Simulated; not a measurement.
# Ca_i (8-fold void) in CaO (Fm-3m), charge 0, part 2 of 2

Wanted: the geometry of Ca_i (8-fold void) at charge 0 in CaO (Fm-3m), and the states that it brings. We take a cell of 54 host atoms with 1 Ca put in.

Plane-wave PAW DFT, r2SCAN; relaxation and single points of a defect supercell.

So far: Starting point; Relaxing the atoms, r2SCAN.

### 3. Levels and charges at this geometry

Level of this step: plane-wave PAW DFT, r2SCAN; single point of a neutral defect supercell on the structure relaxed with r2SCAN; PAW set soft_1.

The relaxed structure is kept and the sampling changed to a 2×2×2 shifted mesh. This run also reports how far each state near the gap is spread, and the spin density at the nuclei.

The sampling is now a 2×2×2 shifted mesh.

Contents of q0_M2.point/input.yaml:

```yaml
crystal:
  checkpoint: "../q0_M2.relax.run"
  host: checkpoint
basis:
  ecutwfc: 500
  xc_grid: 2
hamiltonian:
  xc: r2scan
  pseudopotentials: { kind: paw, paw: { folder: soft_1 } }
kpoints:
  mp_grid: { grid: [2, 2, 2], shift: [0.5, 0.5, 0.5] }
magnetization:
  spin_polarized: true
  initial_magnetization: 2
  spin_locking: { lock_magnetization: hard }
scf:
  occupations: { method: fermi_dirac, width: 0.01 }
  max_iter: 80
output:
  forces: true
  eigenvalues: true
  charged_corrections:
    epsilon: 3.85
    static_epsilon: 16.67
    defect_position: [0.083333, 0.75, 0.75]
  eigenstates: { localisation: true }
  populations: true
  efg: {}
  band_densities: [{ bands: [v1, v1] }, { bands: [c1, c1] }]
  write_density: true
  write_potential: true
  volumetric_format: npy
  elf: true
checkpoint:
  read: "../q0_M2.relax.run"
  write: "../q0_M2.point.run"
  compress: false
  write_wavefunctions: false
  write_every: 100000
```

Command:

```
$ dft run input.yaml --threads 8 --pin off --max-ram 15073MiB --backend cpu --events-out ev --progress --plain --runs-dir out
```

Numbers of over 12 decimals in the logs are rounded to 6 here.

What it wrote:

```text
[...]
crystal.checkpoint: the structure is that of <dir>, a `relax` run, at its step 8: its result, under r2scan at a charge of 0 e; 55 atoms read, 0 with a starting moment; crystal.structure_sha256 for this input is
[...]
Crystal: 55 atoms, lattice volume = 744.345 Å³
Basis set: ecut = 500 eV, 18883 PW (Γ), exchange–correlation on 150×150×150 points (8 copies of the dense FFT grid, shifted against one another)
Bands: 277, of which v1, the nominal top of the filled ones, is band 221 counted from 1 (220 counted from 0)
Symmetry: 1 space group operations
[...]
k-points: 4 of 8 (time reversal used)
[...]
Stability of the state it starts from, as read at its close in the collinear treatment: not read, because the mixer in use, unlike msr1, does not test its closes by its own steps (another_mixer); its run was given moments
Starting moments: Σ|m| = 2 μB on 55 of 55 sites; this step starts from the density that it was given
[...]
SCF iter  11: F=-66453.891772 eV  HF=-66453.891772 eV  |F-HF|=2.40e-9  |Δ(HF+E_count)|=   4.35e-9  Δρ=6.95e-7 (↑6.95e-7 ↓6.80e-7)  dr2=7.68e-9  dr2_τ=2.50e-10  dr2_m=7.17e-11  M=2.000 μB ∫|m|=2.106 μB  ethr=6.58e-12  ⟨swp⟩=6.1  Hψ=9962  notcnv=0
SCF 1 converged in 11 iterations: F = -66453.891772 eV  dr2 = 7.68e-9
[...]
this state was not tested for a lower state beside it, because the mixer in use, unlike msr1, does not test its closes by its own steps (another_mixer; see scf.mixing.algorithm and scf.lower_state_search)
SCF converged after 11 iterations
Magnetization: 2.0000 μB (222.0000 up, 220.0000 down)
Absolute magnetization: 2.1099 μB (∫|ρ↑−ρ↓|, with the PAW one-centre terms)
[...]
Per-site moments (μB) at R_I (Å): [(0.019719, 0.978249), (0.000561195, 0.978810), (0.019541, 0.977568), [... 52 left out ...]
Free energy (F): -66453.891772 eV
[...]
Internal energy: -66453.886994 eV  (E = F + TS)
E sigma→0 (E₀):  -66453.889383 eV
Entropy (-TS):   -0.004778 eV (-0.087 meV/atom)
Fermi energy:    12.336411 (↑ 12.531806, ↓ 9.882331) eV
[...]
--- Forces (eV/Å), atoms counted from 1 ---
  atom   1  Ca    -0.01943798     0.05624981     0.05560626
  atom   2  O      0.00547801    -0.01705625    -0.01678687
  [... 2 atoms left out ...]
  atom   5  Ca    -0.00454655    -0.02506556    -0.00633139
  [... 6 atoms left out ...]
  atom  12  O      0.00982669     0.01501468     0.01299254
  atom  13  Ca    -0.00728422    -0.00587128    -0.02843650
  [... 2 atoms left out ...]
  atom  16  O      0.00970044     0.01242097     0.01090927
  atom  17  Ca    -0.07692685    -0.07482541    -0.07874182
  atom  18  O     -0.06074718    -0.05625931    -0.05811735
  [... 16 atoms left out ...]
  atom  35  Ca    -0.02656531    -0.00426508    -0.00675573
  [... 1 atom left out ...]
  atom  37  Ca     0.01788978    -0.04068667    -0.03912584
  [... 16 atoms left out ...]
  atom  54  O      0.00736359     0.01347684     0.01456433
  atom  55  Ca     0.10557408     0.09150689     0.09422574
  max |Σ_I F_I| component: 2.90e-2 eV/Å
--- PAW observables at the nuclei: V_zz in 10²¹ V/m², potentials from the cell's mean, atoms counted from 1 ---
  [... 8 lines on atoms farther from the defect left out ...]
  atom   5  Ca V_zz =    +5.250345   η = 0.0110   by run symmetry: allowed
            electrostatic potential = -2216.670482 V   contact ρ = 41614.011681 e/Å³   contact ρ_s (e/Å³): all electrons -0.111021, valence -0.020302
  [... 12 lines on atoms farther from the defect left out ...]
  atom  12  O  V_zz =    -1.714813   η = 0.0237   by run symmetry: allowed
[...]
atom  13  Ca V_zz =    +5.256118   η = 0.0108   by run symmetry: allowed
[...]
atom  16  O  V_zz =    -1.711262   η = 0.0335   by run symmetry: allowed
[...]
atom  17  Ca V_zz =    +5.281102   η = 0.0010   by run symmetry: allowed
[...]
atom  18  O  V_zz =    -1.649411   η = 0.0033   by run symmetry: allowed
[...]
atom  35  Ca V_zz =    +5.265220   η = 0.0113   by run symmetry: allowed
[...]
atom  37  Ca V_zz =    -0.460409   η = 0.3544   by run symmetry: allowed
[...]
atom  54  O  V_zz =    -1.709429   η = 0.0290   by run symmetry: allowed
[...]
atom  55  Ca V_zz =    +0.211785   η = 0.2152   by run symmetry: allowed
[...]
--- Band table (eV; the first three rows and the last of 8) ---
[...]
[... further k-points left out ...]
--- Löwdin populations: 55 sites ---
  site symbol       q [e]    m [muB]
     0     Ca      8.3325     0.0016
     1      O      7.3637    -0.0014
  [... 2 atoms left out ...]
     4     Ca      8.3029     0.0026
  [... 6 atoms left out ...]
    11      O      7.3494     0.0001
    12     Ca      8.3028     0.0026
  [... 2 atoms left out ...]
    15      O      7.3494     0.0000
    16     Ca      8.3007     0.0028
    17      O      7.3492    -0.0002
  [... 16 atoms left out ...]
    34     Ca      8.3027     0.0027
  [... 1 atom left out ...]
    36     Ca      8.3327     0.0015
  [... 16 atoms left out ...]
    53      O      7.3493     0.0001
    54     Ca      8.2288     0.0033
  spilling = 0.022990 (of n_electrons = 442.000000)
--- Band densities, each state counted as filled ---
  window                                       electrons  max residual (eV)  cut levels
  bands: [v1, v1]                    1.000000 + 1.000000             2.3e-4           1
  bands: [c1, c1]                    1.000000 + 1.000000             2.0e-4           1
```

The job ended after 5.1 min (8 threads of Arm Neoverse N1, shared host; peak memory 8.9 GiB).

Under r2SCAN at a 2×2×2 shifted mesh the largest force component on this structure is 0.11 eV/Å, so it isn't at rest in these settings.

From eigenstates.tsv, first k-point; energies on the run's zero. The participation number counts the atoms that a state is spread over, of 55; bands count from 0.

```
spin  band  energy (eV)  occupation  participation  largest share on  share
down   214        7.335        1.00           22.7               O38   0.07
down   215        7.389        1.00           14.6               O22   0.18
down   216        7.389        1.00           14.5               O38   0.17
down   217        7.501        1.00           15.3               O46   0.16
down   218        7.621        1.00           18.3               O46   0.12
down   219        7.622        1.00           18.3               O46   0.13
down   220       12.302        0.00           38.6              Ca55   0.06
down   221       12.302        0.00           38.6              Ca55   0.06
down   222       12.541        0.00           42.8              Ca17   0.05
down   223       12.786        0.00           36.7               Ca5   0.07
down   224       12.787        0.00           36.8              Ca35   0.07
  up   217        7.496        1.00           15.1               O46   0.16
  up   218        7.620        1.00           18.1               O46   0.13
  up   219        7.620        1.00           18.1               O46   0.13
  up   220       12.150        1.00           33.1              Ca55   0.09
  up   221       12.152        1.00           33.2              Ca55   0.09
  up   222       12.454        1.00           42.6              Ca17   0.05
  up   223       12.682        0.00           35.6              Ca13   0.07
  up   224       12.682        0.00           35.6              Ca35   0.07
  up   225       13.002        0.00           38.0              Ca17   0.06
  up   226       13.311        0.00           39.9              Ca17   0.06
  up   227       13.312        0.00           39.9              Ca17   0.06
```

Valence electrons by atom (Löwdin), nearest atoms first, with the excess over far atoms of the same element, which can also hold differences between inequivalent host sites (the log counts sites from 0):

```
atom  distance from the centre (Å)  electrons  excess
Ca55                          0.01      8.229  -0.103
 O18                          2.14      7.349  -0.015
 O54                          2.14      7.349  -0.014
 O16                          2.15      7.349  -0.014
 O12                          2.15      7.349  -0.014
 Ca5                          2.45      8.303  -0.029
Ca13                          2.45      8.303  -0.029
Ca17                          2.46      8.301  -0.031
```

The largest moments in the atoms' spheres: Ca55 0.09, Ca17 0.05, Ca35 0.05, Ca13 0.05, Ca5 0.05, Ca15 0.03 μB.

Contact couplings A = (2/3) μ0 ge μB gN μN ρs / (2S h), for each element's most abundant magnetic isotope:

```
atom  isotope  distance from the centre (Å)  contact spin density (e/Å³)  A (MHz)
Ca17     43Ca                          2.46                       -0.114      2.5
Ca35     43Ca                          2.46                       -0.112      2.5
 Ca5     43Ca                          2.45                       -0.111      2.5
Ca13     43Ca                          2.45                       -0.111      2.5
Ca55     43Ca                          0.01                      -0.0608      1.4
Ca15     43Ca                          5.22                      -0.0591      1.3
Ca53     43Ca                          5.22                      -0.0590      1.3
Ca11     43Ca                          5.22                      -0.0589      1.3
Ca29     43Ca                          4.00                      -0.0529      1.2
Ca33     43Ca                          3.99                      -0.0529      1.2
```

Spin density in the ac plane at fractional y = 0.750, through the centre, with atoms of Ca within 0.45 Å of it.

Ten even steps from '0' (-0.11 × 1e-2 e/Å³) to '9' (3.40 × 1e-2 e/Å³), each cell a mean:
```
30001111111000000111111100035
31000000011000000001100000013
22100000011100000001110000012
34321000011100000001111000012
57652100011110000001111100012
47985210001111100001111100012
36896321001111110001111110012
33455322321111111111111111133
32222222464211110122101111256
21001100134200000012100000024
10000000001110000001100000002
11000000001111000001110000001
11111000011111000000110000001
11111100011111100000111000001
11111110011111110001111111000
11111111111111111111110011111
10000001111000000122100000122
10000000011000000011000000001
11000000001000000001100000000
11100000000000000000110000001
11110000000000000000111100001
11111000000000000000111111001
11111110000000000001111111222
11111111111000001111111111244
```
Columns run along a (10.2 Å), rows up along c (10.2 Å). Atoms in or near the plane, at fractional coordinates: Ca at (0.08, 0.75).

ELF of down spins in the ac plane at fractional y = 0.750, through the centre, with atoms of Ca within 0.45 Å of it. It is the smooth field of the valence electrons, not physical close to the nuclei.

Ten even steps from '0' (0.02) to '9' (0.85), each cell a mean:
```
51035214997214411798502541146
10158741477316872268613786201
00148985122116998312203799720
67425898510015899730002699831
89973478630003677752001468732
89998223310000122211000023321
59999610000000002321000000000
04898610353000004886200001442
30022100477302411799612421477
51135541157513772268612773157
31158986113214898312203798412
00048998510003799840002799851
00015787630002578752001478863
00001222210000122221000012221
00000012210000001321000000232
51010026873001004886200100588
84035215997214411799512540389
85148741587316872268613785137
32148985123116998313302799621
00038998510015899730002689862
00015777630003677752001355553
00001222210000122221000001111
10000012310000001321000001443
40010026873001004786200101577
```
Columns run along a (10.2 Å), rows up along c (10.2 Å). Atoms in or near the plane, at fractional coordinates: Ca at (0.08, 0.75).

Valence density in the ac plane at fractional y = 0.750, through the centre, with atoms of Ca within 0.45 Å of it. It is the smooth field of the valence electrons, not physical close to the nuclei.

Ten steps, logarithmic in the rise over the least value, from '_' (0.0 e/Å³) to '@' (6.2 e/Å³), each cell a mean:
```
==::::::::::::==**##**--::::::::--++##**++::::::::::::==++
--::::--====----++**++==--======--==++**++----====--::::::
::::::--++**++==----------==++**++--------::--++++++==::::
++**++====++**++--........--++****==::......::==++**++----
##%%%%##========--..______..--==++==--..____..::--====--==
##@@@@@@##==----::..________..::----::..________..::------
++%%@@@@%%++::::::::..________..--====::..______..::::::::
::==######++--::--==--::........==****++--........::====--
--::--====--::::==++++==--::::::--++####++--::::::--==++++
==::::--====--::::==++++========--==++**++----========++++
--::::--++++++--::::--==--==++**++------------++**++==--==
......::==++**++--......::--++****==::......::==++**++==::
..____..::==++==--..______..--==++==--..____..::==++++==::
..______..::------..________..::----::..________::------::
::________..::====--..________..--====::__________::--==--
==::..____..--++**++==..____....==****++--........::==****
**==::::::::::==**##**--::::::::--**####++--::::::::==**##
**++----====----++**++==--======--==++**++----======--==**
--------++**++==----------==++**++------------++****==----
......::==****++--........--++****==::......::==++**++==::
..____..::==++==--..______..--==++==--..____..::--++====::
..______..::------..________..::----::..________::--==--::
::________..::====--..________..--====::..______..--==++==
==::..__....--++**++==..____....==****++--..____..::==++++
```
Columns run along a (10.2 Å), rows up along c (10.2 Å). Atoms in or near the plane, at fractional coordinates: Ca at (0.08, 0.75).

From the caveats of place-levels on the r2SCAN run of this state at a 2×2×2 shifted mesh, each cut to its opening words:

- charge 0 (2 μB): its alignment with the host at atomic sites is doubtful: the mean over the far sites moves by -0.0652 eV from their farther parts to their nearer, more than [...]
- charge 0 (2 μB): its moments are held at its close (magnetization.spin_locking), by a field of 0.192 eV a Bohr magneton, and its energy and levels are of the state that this [...]
- charge 0 (2 μB): flagged: stability check not made

### 4. What came out

| Property | Result |
| --- | --- |
| charge | 0 |
| total moment | 2.00 μB, locked in the input |
| energy over the lowest state of this charge, uncorrected | 0.25 eV |
| energy gained in the first finished relaxation of this state as set up | 5.88 eV, from the start as set up |
| largest displacement from the places given at the start | 0.38 Å |
| neighbours of Ca55 | O 2.14, O 2.14, O 2.14, O 2.15, Ca 2.45, Ca 2.46, Ca 2.46, Ca 2.46 Å |
| states at the filling edge | filled in part |

What this shows: At charge 0 the cell relaxes by 5.88 eV from its start (a figure that depends in part on that start) in its first finished relaxation; after the last one (r2SCAN) atoms stand up to 0.38 Å from the places given at the start. place-levels (r2SCAN) holds charge 0 at 0 μB (lowest) and 2 μB (0.25 eV over the lowest), and puts (+1/0) at 4.15 eV and (0/−1) at 4.22 eV (with band filling) above the valence top, with a gap of 4.20 eV. Another run of this charge, with another spin or start, lies 0.25 eV lower under r2SCAN at a 2×2×2 shifted mesh, so this is not the ground state. The energy fell by 5.878 eV from the randomly displaced start; against the sites as typed, Ca17 ends farthest off, by 0.38 Å, once the mean shift is taken out. Under r2SCAN at a 2×2×2 shifted mesh, some levels at the filling edge are filled in part, under a smearing of 0.01 eV. Under r2SCAN the spin or a carrier reads as spread out; as far as it is, those hyperfine couplings shrink as the cell grows and aren't those of a centre alone. What this leaves open: r2SCAN makes the gap too small and tends to spread out bound carriers; force components of up to 0.11 eV/Å remain in a run at the final settings.

[Logs are printed without paths, hosts, clocks, repeated set-up lines and the standing remarks that a program may print on its own settings, such as how far it seeks lower states.]

[Hosts, paths, dates, database ids (printed as entryN), source tags and the programs' standing remarks are cut or masked in the printed files.]

[A defect's name tells the site on which it was built; relaxed atoms can leave that site.]

[For some hosts the program warned that the k-mesh of the response run may be too coarse for force constants and the static dielectric constant; such warnings are not shown here.]
